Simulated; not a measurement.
## ZnIn2S4 (Fd-3m): the gap up the ladder of methods

Wanted: a ladder of band gaps for ZnIn2S4 (Fd-3m), cheapest first.

Main program and level: unnamed code; density functionals, hybrids and G0W0, plane waves, PAW.

Most raw output is cut from this account.

In doubt: masses and optical values from hybrid runs of this build are listed as unsure (steps 7, 8), which bears on the screening that GW takes from such a start.

### Step 1. The structure

It takes space group Fd-3m (No. 227, cubic). The conventional cell has a = 10.590 Å, b = 10.590 Å, c = 10.590 Å, α = 90.00°, β = 90.00°, γ = 90.00°. Nearest to Zn lie 4 S at 2.37 Å. Nearest to In lie 6 S at 2.61 Å. Nearest to S lie 1 Zn at 2.37 Å and 3 In at 2.61 Å. Farther neighbours and most contacts between anions are not listed.

Geometry: measured cell, ions relaxed with LDA. The runs that relaxed it are not among those shown. The default PAW set here is soft_2. Its files were made with PBE.

### Step 2. LDA on the 4×4×4 mesh

Levels along a band path, at the cheap level, show where the edges lie and whether the meshes to come will hold them.

This step: DFT, LDA, plane waves, PAW.

input.yaml reads:

```yaml
crystal:
  lattice:
    - [0.0, 5.295, 5.295]
    - [5.295, 0.0, 5.295]
    - [5.295, 5.295, 0.0]
  atoms:
    - { symbol: Zn, position: [0.5, 0.5, 0.5] }
    - { symbol: Zn, position: [0.75, 0.75, 0.75] }
    - { symbol: In, position: [0.125, 0.125, 0.125] }
    - { symbol: In, position: [0.625, 0.125, 0.125] }
    - { symbol: In, position: [0.125, 0.125, 0.625] }
    - { symbol: In, position: [0.125, 0.625, 0.125] }
    - { symbol: S, position: [0.3710358026, 0.3710358026, 0.3710358026] }
    - { symbol: S, position: [0.3631074077, 0.8789641974, 0.8789641974] }
    - { symbol: S, position: [0.3710358026, 0.3710358026, 0.8868925923] }
    - { symbol: S, position: [0.8789641974, 0.3631074077, 0.8789641974] }
    - { symbol: S, position: [0.8868925923, 0.3710358026, 0.3710358026] }
    - { symbol: S, position: [0.8789641974, 0.8789641974, 0.8789641974] }
    - { symbol: S, position: [0.3710358026, 0.8868925923, 0.3710358026] }
    - { symbol: S, position: [0.8789641974, 0.8789641974, 0.3631074077] }
kpoints:
  mp_grid: { grid: [4, 4, 4] }
  band_path:
    path:
      - [[0.0, 0.0, 0.0], [0.5, 0.0, 0.5], [0.625, 0.25, 0.625]]
      - [[0.375, 0.375, 0.75], [0.0, 0.0, 0.0], [0.5, 0.5, 0.5], [0.5, 0.25, 0.75], [0.5, 0.0, 0.5]]
    npoints: 10
hamiltonian:
  xc: lda
scf:
  occupations: { method: fermi_dirac, width: 0.02 }
  n_extra_bands: 8
output:
  eigenvalues: true
  write_density: true
  write_potential: true
  elf: true
  volumetric_format: npy
```

Launch:

```sh
dft run input.yaml --threads 3 --pin off --max-ram 92160MiB --backend cuda --events-out ev --progress --plain --runs-dir out --devices 1 --max-vram 13GiB
```

Wall time 8.3 s (1 × NVIDIA H100 80GB HBM3 (shared by 6 runs) with 3 threads of AMD EPYC 7R13 (Zen 3), shared host); peak memory 1 GiB; 8.7 s of CPU time.

This step gave:

```yaml
filled_bands: 62
gap: 1.109 eV
valence_top_at: k = (0.300, 0.300, 0.600)
conduction_bottom_at: Γ
least_direct_gap: 1.218 eV
```

The gap is indirect, with the least direct gap 0.11 eV higher.

### Step 3. LDA+SOC on the 4×4×4 mesh

Spin-orbit coupling can split or shift the edges; a non-collinear run measures by how much.

This step: DFT, LDA with spin-orbit coupling, plane waves, PAW.

input.yaml, as its differences from that of step 2:

```diff
@@ -24,5 +24,10 @@
     path:
-      - [[0.0, 0.0, 0.0], [0.5, 0.0, 0.5], [0.625, 0.25, 0.625]]
-      - [[0.375, 0.375, 0.75], [0.0, 0.0, 0.0], [0.5, 0.5, 0.5], [0.5, 0.25, 0.75], [0.5, 0.0, 0.5]]
-    npoints: 10
+      - [0.0, 0.0, 0.0]
+      - [0.5, 0.0, 0.5]
+      - [0.625, 0.25, 0.625]
+      - [0.375, 0.375, 0.75]
+      - [0.5, 0.5, 0.5]
+      - [0.5, 0.25, 0.75]
+      - [0.3, 0.3, 0.6]
+    npoints: 1
 hamiltonian:
@@ -31,8 +36,7 @@
   occupations: { method: fermi_dirac, width: 0.02 }
-  n_extra_bands: 8
+  n_extra_bands: 16
+magnetization:
+  noncollinear: true
+  spin_orbit: true
 output:
   eigenvalues: true
-  write_density: true
-  write_potential: true
-  elf: true
-  volumetric_format: npy
```

Elapsed: 9.2 s, on 1 × NVIDIA H100 80GB HBM3 (shared by 6 runs) with 3 threads; peak memory 1.3 GiB.

This step gave:

| Property | Result |
| --- | --- |
| gap | 1.111 eV |
| valence top at | k = (0.300, 0.300, 0.600) |
| conduction bottom at | Γ |
| least direct gap | 1.200 eV |

The gap is that of LDA.

### Step 4. HSE06 on the 2×2×2 mesh

The screened hybrid is the usual rung above semilocal functionals: a quarter of exact exchange, cut off beyond a few ångström.

This step: DFT, HSE06, plane waves, PAW.

input.yaml, as its differences from that of step 3:

```diff
@@ -21,3 +21,3 @@
 kpoints:
-  mp_grid: { grid: [4, 4, 4] }
+  mp_grid: { grid: [2, 2, 2] }
   band_path:
@@ -33,9 +33,6 @@
 hamiltonian:
-  xc: lda
+  xc: hse06
 scf:
-  occupations: { method: fermi_dirac, width: 0.02 }
-  n_extra_bands: 16
-magnetization:
-  noncollinear: true
-  spin_orbit: true
+  occupations: { method: fixed }
+  n_extra_bands: 8
 output:
```

Elapsed: 39 s, on 1 × NVIDIA H100 80GB HBM3 (shared by 6 runs) with 3 threads; peak memory 1.4 GiB; 44 s of CPU time.

Numbers from this step:

| Item | Value |
| --- | --- |
| gap | 2.480 eV |
| valence top at | k = (0.300, 0.300, 0.600) |
| conduction bottom at | Γ |
| least direct gap | 2.596 eV |

The gap stands +1.37 eV against LDA.

### Step 5. PBE0 on the 2×2×2 mesh

PBE0 differs from HSE06 by long-range exchange, so the pair shows what that tail is worth.

This step: DFT, PBE0, plane waves, PAW.

input.yaml, as its differences from that of step 4:

```diff
@@ -33,3 +33,3 @@
 hamiltonian:
-  xc: hse06
+  xc: pbe0
 scf:
```

Wall time 27 s (1 × NVIDIA H100 80GB HBM3 (shared by 6 runs) with 3 threads); peak memory 1.4 GiB; 37 s of CPU time.

Numbers from this step:

```
gap                  : 3.166 eV
valence top at       : k = (0.300, 0.300, 0.600)
conduction bottom at : Γ
least direct gap     : 3.295 eV
```

The gap stands +2.06 eV against LDA.

### Step 6. G0W0@LDA, 2×2×2 mesh, 999 empty bands, screening to 130 eV

G0W0 replaces the xc potential by the self-energy, built once from these orbitals. Only a window of levels is corrected, while the sums run over the empty bands that the input names.

This step: G0W0 on LDA, plane waves, PAW.

input.yaml, as its differences from that of step 5:

```diff
@@ -22,18 +22,11 @@
   mp_grid: { grid: [2, 2, 2] }
-  band_path:
-    path:
-      - [0.0, 0.0, 0.0]
-      - [0.5, 0.0, 0.5]
-      - [0.625, 0.25, 0.625]
-      - [0.375, 0.375, 0.75]
-      - [0.5, 0.5, 0.5]
-      - [0.5, 0.25, 0.75]
-      - [0.3, 0.3, 0.6]
-    npoints: 1
 hamiltonian:
-  xc: pbe0
+  xc: lda
 scf:
   occupations: { method: fixed }
-  n_extra_bands: 8
-output:
-  eigenvalues: true
+gw:
+  n_empty_bands: 999
+  ecut_chi: 130.0
+  qp_bands: [v4, c4]
+  qp_kpoints: band_edges
+  screening: { model: contour_deformation }
```

Elapsed: 17 s, on 1 × NVIDIA H100 80GB HBM3 (shared by 6 runs) with 3 threads; peak memory 2.2 GiB; 25 s of CPU time.

This step gave:

```yaml
bands_summed: 1061
rpa_eps_infinity_on_this_mesh_eigenvalues: 13.05, 13.05, 13.05
plane_waves_in_the_screening_matrix: 965
g0w0_gap_on_the_mesh: 2.130 eV
k_of_the_valence_top: 0, 0, -0.5
k_of_the_conduction_bottom: 0, 0, 0
starting_gap_on_the_mesh: 1.124 eV
least_direct_g0w0_gap_on_the_computed_points: 2.201 eV
```

The gap on the mesh goes from 1.12 eV to 2.13 eV, a correction of +1.01 eV. Between the two edge states, bare exchange in place of the xc potential would open the gap by 7.44 eV, and correlation takes back 6.43 eV.

### Step 7. G0W0@HSE06, 2×2×2 mesh, 999 empty bands, screening to 130 eV

The same correction from a different start measures what one shot leaves open.

This step: G0W0 on HSE06, plane waves, PAW.

input.yaml, as its differences from that of step 6:

```diff
@@ -23,3 +23,3 @@
 hamiltonian:
-  xc: lda
+  xc: hse06
 scf:
```

Run time: 77 s. Hardware: 1 × NVIDIA H100 80GB HBM3 (shared by 6 runs) with 3 threads; peak memory 2.3 GiB.

This step gave:

```
bands summed                                 : 1061
RPA ε∞ on this mesh (eigenvalues)            : 6.658, 6.658, 6.658
plane waves in the screening matrix          : 965
G0W0 gap on the mesh                         : 2.844 eV
k of the valence top                         : 0, 0, -0.5
k of the conduction bottom                   : 0, 0, 0
starting gap on the mesh                     : 2.524 eV
least direct G0W0 gap on the computed points : 2.924 eV
```

Against the run with 2×2×2 mesh, 999 empty bands, screening to 130 eV on LDA, the gap moves by +0.71 eV, while the start moved by +1.40 eV.

### Step 8. G0W0@PBE0, 2×2×2 mesh, 999 empty bands, screening to 130 eV

This step: G0W0 on PBE0, plane waves, PAW.

input.yaml, as its differences from that of step 7:

```diff
@@ -23,3 +23,3 @@
 hamiltonian:
-  xc: hse06
+  xc: pbe0
 scf:
```

The job ended after 70 s (1 × NVIDIA H100 80GB HBM3 (shared by 6 runs) with 3 threads; peak memory 2.3 GiB).

Numbers from this step:

```
bands summed                                 : 1061
RPA ε∞ on this mesh (eigenvalues)            : 5.905, 5.905, 5.905
plane waves in the screening matrix          : 965
G0W0 gap on the mesh                         : 3.041 eV
k of the valence top                         : 0, 0, -0.5
k of the conduction bottom                   : 0, 0, 0
starting gap on the mesh                     : 3.216 eV
least direct G0W0 gap on the computed points : 3.123 eV
```

Against the run with 2×2×2 mesh, 999 empty bands, screening to 130 eV on HSE06, the gap moves by +0.20 eV, while the start moved by +0.69 eV.

### Step 9. All levels together

Times are wall times on 1 × NVIDIA H100 80GB HBM3 (shared by 6 runs) with 3 threads of AMD EPYC 7R13 (Zen 3), shared host, good to a factor of about two. G0W0 rows are gaps on the mesh, lowered by the amount that the mesh misses the start's edges, a rough step that assumes the same correction there, and left as they are where G0W0 moved an edge. Each GW time includes its own self-consistent start, and the row with a band path holds that path's cost.

```
     level   mesh  empty bands, cutoff  gap (eV)  least direct gap (eV)   time
       LDA  4×4×4                    -      1.11                   1.22  8.3 s
   LDA+SOC  4×4×4                    -      1.11                   1.20  9.2 s
     HSE06  2×2×2                    -      2.48                   2.60   39 s
      PBE0  2×2×2                    -      3.17                   3.29   27 s
  G0W0@LDA  2×2×2          999, 130 eV      2.12                      -   17 s
G0W0@HSE06  2×2×2          999, 130 eV      2.80                      -   77 s
 G0W0@PBE0  2×2×2          999, 130 eV      2.99                      -   70 s
```

### Step 10. Results

* LDA: 1.11 eV
* LDA+SOC: 1.11 eV
* HSE06: 2.48 eV
* PBE0: 3.17 eV
* G0W0@LDA: 2.12 eV (1061 bands)
* G0W0@HSE06: 2.80 eV (1061 bands)
* G0W0@PBE0: 2.99 eV (1061 bands)
* how G0W0 is read: gap on the mesh, lowered by the amount that the mesh misses the start's edges, a rough step that assumes the same correction there
* known limits: not at the basis limit; no spin-orbit coupling; coarse k mesh

**Reading.** No functional comes within 0.25 eV of G0W0@LDA. Of the functionals, HSE06 lies nearest G0W0@LDA (+0.36 eV), at 2.3 times its time. The G0W0 values span 0.88 eV over their starting points, which themselves span 2.06 eV. PBE0 lies 0.69 eV above HSE06, from the long-range exchange that HSE06 screens away. Spin-orbit coupling changes the LDA gap by +0.001 eV; only rows marked SOC hold it. Bands and cutoff are finite, so the gap is not at the basis limit. The miss can reach some tenths of an eV and take either sign; the mesh is an error of its own. The 2×2×2 mesh is coarse for this cell (its supercell is 15 Å along the shortest edge). The RPA ε∞ on it, from the LDA start, is 13.05; such meshes misread the long-range screening, most where the gap is narrow. The program warns that the mesh is coarse for exact exchange, which bears on the hybrid start's gap.

[Paths, hosts, dates, memory and timing lines, banners, echoed tables and standing remarks are left out of the program output.]

[Logs are printed without paths, hosts, clocks, repeated set-up lines and the standing remarks that a program may print on its own settings, such as how far it seeks lower states.]

[Runs of the session that timed out or met a known fault of the program may be left out.]

[Cells called generated may have been cut or substituted from an entry of the Crystallography Open Database or the Materials Project.]

[Hosts, paths, dates, database ids (printed as entryN), source tags and the programs' standing remarks are cut or masked in the printed files.]
